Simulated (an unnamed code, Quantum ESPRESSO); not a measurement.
## HoP: heat capacity C_V against temperature, fitted and tested on a withheld row

System: HoP, 1 Ho and 1 P in the cell, space group Fm-3m. Cell as run: a = 3.923, b = 3.923, c = 3.923 Å, angles 60.0, 60.0, 60.0°, 2 atoms.

Method: DFT PBEsol, scalar-relativistic, plane waves, PseudoDojo norm-conserving, 4f in core pseudopotentials (Quantum ESPRESSO 7.5). Settings shared by all rows: cutoff 42 Ry, 12×12×12 k-mesh, Gaussian occupations, smearing width 0.02 Ry, 4×4×4 q-mesh, acoustic sum rule “crystal”, DOS mesh 14×14×14. The files freeze the 4f shell of Ho into the core, so its moment is left out. These are harmonic frequencies at zero temperature: anharmonic shifts and linewidths and thermal expansion are left out. Spin-orbit coupling is left out, which can matter for the heavy elements here. The 4f electrons are frozen in the core as for a trivalent ion, in files made for PBE, so their moments and any magnetic order are left out. The relaxation ran at 42 Ry, under the 50 Ry recommended for these files; the stress of so short a basis can leave the cell about one per cent too small. The cutoff lies under the value recommended for these files.

Harmonic thermodynamic functions per atom, summed over the density of states scaled to three modes an atom; melting is ignored.

Results; the value marked ? is withheld:

| temperature (K) | heat capacity C_V (J/mol-atom/K) |
| --- | --- |
| 0 | 0.00 |
| 50 | 6.44 |
| 100 | 14.06 |
| 200 | 20.87 |
| 300 | 22.96 |
| 400 | 23.79 |
| 500 | 24.19 |
| 600 | ? |
| 700 | 24.55 |
| 800 | 24.64 |
| 900 | 24.70 |
| 1000 | 24.75 |

What heat capacity C_V should the row at temperature = 600 K hold? Fit a suitable law to the other rows.

**Law.** At high temperature the harmonic heat capacity approaches 3R as C_V = 3R (1 − Θ²/20T² + b/T⁴), a parabola in 1/T², with Θ the second-moment Debye temperature. Only rows above 0.85 × 3R are used. In symbols, C_V = c0 + c1 w + c2 w², w = 10⁴/T², with heat capacity C_V in J/mol-atom/K.

**Fit.** Least squares on 7 rows gives c0 = 24.9363, c1 = -19.1127 and c2 = 11.9602.

| temperature (K) | w | computed | fit | computed − fit |
| --- | --- | --- | --- | --- |
| 300 | 0.11111 | 22.96 | 22.960 | 0.000 |
| 400 | 0.0625 | 23.79 | 23.788 | 0.002 |
| 500 | 0.04 | 24.19 | 24.191 | -0.001 |
| 700 | 0.020408 | 24.55 | 24.551 | -0.001 |
| 800 | 0.015625 | 24.64 | 24.641 | -0.001 |
| 900 | 0.012346 | 24.70 | 24.702 | -0.002 |
| 1000 | 0.01 | 24.75 | 24.746 | 0.004 |

The intercept, 24.94, stands against 3R = 24.94 J/(mol K). From the linear term, Θ = √(−20 × 10⁴ c1 / c0) = 392 K.

**Prediction.** At temperature = 600 K, w = 0.027778, so the law predicts 24.415 J/mol-atom/K. The computed value is 24.42 J/mol-atom/K, within one unit of its last digit of the prediction. The row lies between fitted rows, so this is an interpolation. The miss is of the size of the rounding of the printed values.

Measured cost of this study's runs, whether or not they are used above (PBEsol, HoP, 2 atoms, k-mesh 12×12×12, cutoff 42 Ry, q-mesh 4×4×4), on shared hosts:

| program | run | hardware | wall time |
| --- | --- | --- | --- |
| Quantum ESPRESSO's ph.x | phonons by linear response | 4 MPI ranks of Arm Neoverse V2 | 32 min |
| Quantum ESPRESSO's matdyn.x | phonon density of states, Eliashberg function | 1 thread of Arm Neoverse V2 | 10 s |

Each time is that of one step. Some steps read the files of earlier runs, which need not all be listed here.

[Hosts, paths, dates, database ids (printed as entryN), source tags and the programs' standing remarks are cut or masked in the printed files.]
